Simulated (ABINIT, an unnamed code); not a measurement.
# Converging GW for K2PdC2 (P-3m1) in ABINIT, part 2 of 2

What does each rung of G0W0 on K2PdC2 (P-3m1) cost, and what does it buy?

ABINIT 10.8.3; PBEsol and many-body steps on it, plane waves. Known limits of the many-body steps: not at the basis limit; no spin polarisation; d states lean on the start; no spin-orbit coupling; coarse k mesh.

So far. Step 3 (Screening, 3×3×2 mesh, 46 bands, screening to 62.6 eV): Local fields lower ε∞ by 16 %. On a Γ-centred mesh this coarse the value itself is usually too large, while a short band sum pulls it down. Step 4 (46 bands, 62.6 eV): The gap on the mesh goes from 1.69 eV to 2.69 eV, a correction of +1.00 eV.

In doubt: a PseudoDojo file used here is known to give poor structures and forces, which bears on pressures, cells, forces and phonons.

### 6. 101 bands, 114.3 eV

This step: G0W0 on PBEsol, plane waves, norm-conserving pseudopotentials.

run.abi

```
acell 3*1.0 Angstrom
rprim 
  5.118184061448 -0.000000000011 0.000000000000
  -2.559092030714 4.432477418464 0.000000000000
  0.000000000000 0.000000000000 5.258137180000
ntypat 3
znucl 19 46 6
natom 5
typat 1 1 2 3 3
xred 
  0.666666666667 0.333333333333 0.720198210000
  0.333333333333 0.666666666667 0.279801790000
  0.000000000000 0.000000000000 0.000000000000
  0.000000000000 0.000000000000 0.620196780000
  0.000000000000 0.000000000000 0.379803220000
pp_dirpath "pseudos"
pseudos "K.upf, Pd.upf, C.upf"
ecut 37
ngkpt 3 3 2
nshiftk 1
shiftk 0 0 0
kptopt 1
chksymbreak 0
istwfk *1
occopt 1
irdwfk 1
optdriver 4
nband 101
gwcalctyp 0
ecutsigx 37
symsigma 1
nkptgw 3
kptgw 
  0.0000000000 0.0000000000 0.5000000000
  0.3333333333 0.0000000000 0.5000000000
  0.0000000000 0.0000000000 0.0000000000
bdgw 
  21 24
  21 24
  21 24
ecuteps 4.2
irdscr 1
ppmodel 1
indata_prefix "in"
outdata_prefix "out"
tmpdata_prefix "tmp"
```

Command:

```console
OMP_NUM_THREADS=1 mpirun -n 4 abinit run.abi > log
```

Numbers of over 12 decimals in the logs are rounded to 6 here.

The log of the run:

```text
.Version 10.8.3 of ABINIT. v10.8.2 released Aug 2026.

 Symmetries : space group P-3 m 1 (#164); Bravais hP (primitive hexag.)
[... echo of the input left out ...]
== DATASET  1 ==================================================================
-   mpi_nproc: 4, omp_nthreads: 1 (-1 if OMP is not activated)

--- !DatasetInfo
iteration_state: {dtset: 1, }
dimensions: {natom: 5, nkpt: 6, mband: 101, nsppol: 1, nspinor: 1, nspden: 1, mpw: 8704, }
cutoff_energies: {ecut:  37.0, pawecutdg:  -1.0, }
electrons: {nelect:   4.40000000E+01, charge:   0.00000000E+00, occopt:   1.00000000E+00, tsmear:   1.00000000E-02, }

 SIGMA: Calculation of the GW corrections

 Based on a program developped by R.W. Godby, V. Olevano, G. Onida, and L. Reining.
 Incorporated in ABINIT by V. Olevano, G.-M. Rignanese, and M. Torrent.
.Using double precision arithmetic ; gwpc =  8

[... cell and pseudopotentials left out ...]
--------------------------------------------------------------------------------

 ==== K-mesh for the wavefunctions ====
 Number of points in the irreducible wedge :     6
[... list of points left out ...]
 Together with 12 symmetry operations and time-reversal symmetry
 yields    18 points in the full Brillouin Zone.

 ==== Q-mesh for screening function ====
 Number of points in the irreducible wedge :     6
[... list of points left out ...]
 Together with 12 symmetry operations and time-reversal symmetry
 yields    18 points in the full Brillouin Zone.

 vcoul_init : cutoff-mode = AUXILIARY_FUNCTION
 q-points for optical limit:   1
     1)      0.000010    0.000020    0.000030
 setmesh: FFT mesh size selected  =    45x   45x   60
          total number of points  =       121500

 Number of electrons calculated from density =   44.0000; Expected =   44.0000
[...]
number of plane-waves for wavefunctions          8613
 number of bands                                   101
 number of q-points in IBZ                           6
 number of frequencies                               2
 number of real frequencies                          1
 number of imag frequencies                          1

 matrix elements of self-energy operator (all in [eV])

 Perturbative Calculation

--- !SelfEnergy_ee
iteration_state: {dtset: 1, }
kpoint     : [   0.000,    0.000,    0.500, ]
spin       : 1
KS_gap     :    2.660
QP_gap     :    3.818
Delta_QP_KS:    1.158
data: !SigmaeeData |
     Band     E0 <VxcDFT>   SigX SigC(E0)      Z dSigC/dE  Sig(E)    E-E0       E
       21   3.223 -20.018 -24.052   4.027   0.754  -0.326 -20.024  -0.006   3.218
       22   3.223 -20.018 -24.052   4.027   0.754  -0.326 -20.024  -0.006   3.218
       23   5.883 -10.705  -6.226  -3.033   0.797  -0.254  -9.553   1.152   7.036
[...]
--- !SelfEnergy_ee
iteration_state: {dtset: 1, }
kpoint     : [   0.333,    0.000,    0.500, ]
spin       : 1
KS_gap     :    1.714
QP_gap     :    2.458
Delta_QP_KS:    0.745
data: !SigmaeeData |
     Band     E0 <VxcDFT>   SigX SigC(E0)      Z dSigC/dE  Sig(E)    E-E0       E
[...]
--- !SelfEnergy_ee
iteration_state: {dtset: 1, }
kpoint     : [   0.000,    0.000,    0.000, ]
spin       : 1
KS_gap     :    5.247
QP_gap     :    6.075
Delta_QP_KS:    0.828
data: !SigmaeeData |
     Band     E0 <VxcDFT>   SigX SigC(E0)      Z dSigC/dE  Sig(E)    E-E0       E
[...]
23   7.336 -10.962  -7.114  -3.008   0.807  -0.239 -10.284   0.677   8.013
       24   7.675  -7.427  -3.056  -3.513   0.822  -0.217  -6.722   0.705   8.380

== END DATASET(S) ==============================================================
================================================================================

 -outvars: echo values of variables after computation  --------
           etotal      0.0000000000E+00
            nband         101
             nkpt           6
          spgroup         164
 [... the other variables as echoed above ...]

 Calculation completed.
```

This step gave:

| Item | Value |
| --- | --- |
| G0W0 gap on the points computed | 2.431 eV |
| starting gap on the mesh | 1.694 eV |
| k of the valence top | 0, 0, 0.5 |
| k of the conduction bottom | 0.3333, 0, 0.5 |
| Z at the valence top | 0.754 |
| Z at the conduction bottom | 0.804 |
| least direct G0W0 gap on the computed points | 2.458 eV |

Against G0W0 in ABINIT (3×3×2 mesh, 46 bands, screening to 62.6 eV, Godby-Needs plasmon pole), the gap moves by −0.258 eV.

### 7. Screening, 3×3×2 mesh, 215 bands, screening to 176.9 eV

This step: RPA screening on PBEsol, plane waves, norm-conserving pseudopotentials.

Edit run.abi of step 6 so:

```diff
@@ -26,19 +26,8 @@
 irdwfk 1
-optdriver 4
-nband 101
-gwcalctyp 0
-ecutsigx 37
-symsigma 1
-nkptgw 3
-kptgw 
-  0.0000000000 0.0000000000 0.5000000000
-  0.3333333333 0.0000000000 0.5000000000
-  0.0000000000 0.0000000000 0.0000000000
-bdgw 
-  21 24
-  21 24
-  21 24
-ecuteps 4.2
-irdscr 1
-ppmodel 1
+optdriver 3
+nband 215
+ecuteps 6.5
+inclvkb 2
+awtr 1
+symchi 1
 indata_prefix "in"
```

The log of the run:

```text
.Version 10.8.3 of ABINIT. v10.8.2 released Aug 2026.

 Symmetries : space group P-3 m 1 (#164); Bravais hP (primitive hexag.)
[... echo of the input left out ...]
== DATASET  1 ==================================================================
-   mpi_nproc: 4, omp_nthreads: 1 (-1 if OMP is not activated)

--- !DatasetInfo
iteration_state: {dtset: 1, }
dimensions: {natom: 5, nkpt: 6, mband: 215, nsppol: 1, nspinor: 1, nspden: 1, mpw: 8704, }
cutoff_energies: {ecut:  37.0, pawecutdg:  -1.0, }
[...]
--------------------------------------------------------------------------------
[... chi0 elements left out ...]
 For q-point:  0.000010 0.000020 0.000030
  dielectric constant =  10.5322
  dielectric constant without local fields =  12.5754

  Average fulfillment of the sum rule on Im[epsilon] for q-point    1 :     68.35  [%]
[... wings left out ...]
  q-point number  2        q = ( 0.333333, 0.000000, 0.000000) [r.l.u.]
--------------------------------------------------------------------------------
[... chi0 elements left out ...]
  Average fulfillment of the sum rule on Im[epsilon] for q-point    2 :     74.12  [%]

 [... 4 further q-points ...]
```

Numbers from this step:

- ε∞ with local fields, on this mesh, along the program's q direction: 10.53
- the same without local fields: 12.58
- plasma frequency: 22.55 eV
- plane waves in the screening matrix: 635

### 8. 215 bands, 176.9 eV

This step: G0W0 on PBEsol, plane waves, norm-conserving pseudopotentials.

Edit run.abi of step 7 so:

```diff
@@ -26,8 +26,19 @@
 irdwfk 1
-optdriver 3
+optdriver 4
 nband 215
+gwcalctyp 0
+ecutsigx 37
+symsigma 1
+nkptgw 3
+kptgw 
+  0.0000000000 0.0000000000 0.5000000000
+  0.3333333333 0.0000000000 0.5000000000
+  0.0000000000 0.0000000000 0.0000000000
+bdgw 
+  21 24
+  21 24
+  21 24
 ecuteps 6.5
-inclvkb 2
-awtr 1
-symchi 1
+irdscr 1
+ppmodel 1
 indata_prefix "in"
```

The log of the run:

```text
.Version 10.8.3 of ABINIT. v10.8.2 released Aug 2026.

 Symmetries : space group P-3 m 1 (#164); Bravais hP (primitive hexag.)
[... echo of the input left out ...]
== DATASET  1 ==================================================================
-   mpi_nproc: 4, omp_nthreads: 1 (-1 if OMP is not activated)

--- !DatasetInfo
iteration_state: {dtset: 1, }
dimensions: {natom: 5, nkpt: 6, mband: 215, nsppol: 1, nspinor: 1, nspden: 1, mpw: 8704, }
cutoff_energies: {ecut:  37.0, pawecutdg:  -1.0, }
[...]
Band     E0 <VxcDFT>   SigX SigC(E0)      Z dSigC/dE  Sig(E)    E-E0       E
[...]
23   7.336 -10.962  -7.114  -3.268   0.806  -0.241 -10.495   0.467   7.802
       24   7.675  -7.427  -3.056  -3.740   0.822  -0.217  -6.909   0.518   8.194

== END DATASET(S) ==============================================================
================================================================================

 -outvars: echo values of variables after computation  --------
           etotal      0.0000000000E+00
            nband         215
             nkpt           6
          spgroup         164
 [... the other variables as echoed above ...]

 Calculation completed.
```

This step gave:

```yaml
g0w0_gap_on_the_points_computed: 2.462 eV
starting_gap_on_the_mesh: 1.694 eV
k_of_the_valence_top: 0, 0, 0.5
k_of_the_conduction_bottom: 0.3333, 0, 0.5
least_direct_g0w0_gap_on_the_computed_points: 2.488 eV
```

Against G0W0 in ABINIT (3×3×2 mesh, 101 bands, screening to 114.3 eV, Godby-Needs plasmon pole), the gap moves by +0.031 eV.

### 9. Side by side

| run | mesh | bands | screening cutoff (eV) | DFT gap (eV) | gap on the mesh (eV) | direct (eV) | ε∞ used |
| --- | --- | --- | --- | --- | --- | --- | --- |
| 46 bands, 62.6 eV | 3×3×2 | 46 | 62.6 | 1.694 | 2.689 | 2.713 | 10.41 |
| 101 bands, 114.3 eV | 3×3×2 | 101 | 114.3 | 1.694 | 2.431 | 2.458 | 10.52 |
| 215 bands, 176.9 eV | 3×3×2 | 215 | 176.9 | 1.694 | 2.462 | 2.488 | 10.53 |

### 10. Results

```
46 bands, 62.6 eV   : 2.689 eV
101 bands, 114.3 eV : 2.431 eV
215 bands, 176.9 eV : 2.462 eV
known limits        : not at the basis limit; no spin polarisation; d states lean on the start; no spin-orbit coupling; coarse k mesh
```

What this shows: From the first rung to the last the gap moves by −0.23 eV. The gap turns back along the series, so no limit is drawn from it. In the G0W0 runs levels were corrected at 3 k points alone, so a gap called «on the mesh» is the least over those, and an edge elsewhere would be missed. A denser mesh or path gives a starting gap of 1.36 eV: the GW mesh misses a band edge, so its gaps are not the fundamental one. The 3×3×2 mesh is coarse for this cell, which bears on the long-range parts of exchange and screening. The runs have no spin polarisation. For a closed low-spin shell that is the natural state; where a d or f shell is open it is a constraint, and the gap is then not the crystal's own. With d states at the gap, one-shot GW leans hard on its start. The many-body steps are scalar-relativistic: spin-orbit coupling is not in them.

[Paths, hosts, dates, memory and timing lines, banners, echoed tables and standing remarks are left out of the program output.]

[Logs are printed without paths, hosts, clocks, repeated set-up lines and the standing remarks that a program may print on its own settings, such as how far it seeks lower states.]

[Runs of the session that timed out or met a known fault of the program may be left out.]

[Hosts, paths, dates, database ids (printed as entryN), source tags and the programs' standing remarks are cut or masked in the printed files.]

[G0W0 gaps are taken among the corrected bands and points alone; a level outside them can change the order at an edge.]

[Where the unnamed code stands beside ABINIT at settings called matched, ABINIT's density can come from a denser mesh and the files from another edition; pairs whose starting gaps differed by over 0.03 eV were left out, so agreement reads better than it is.]
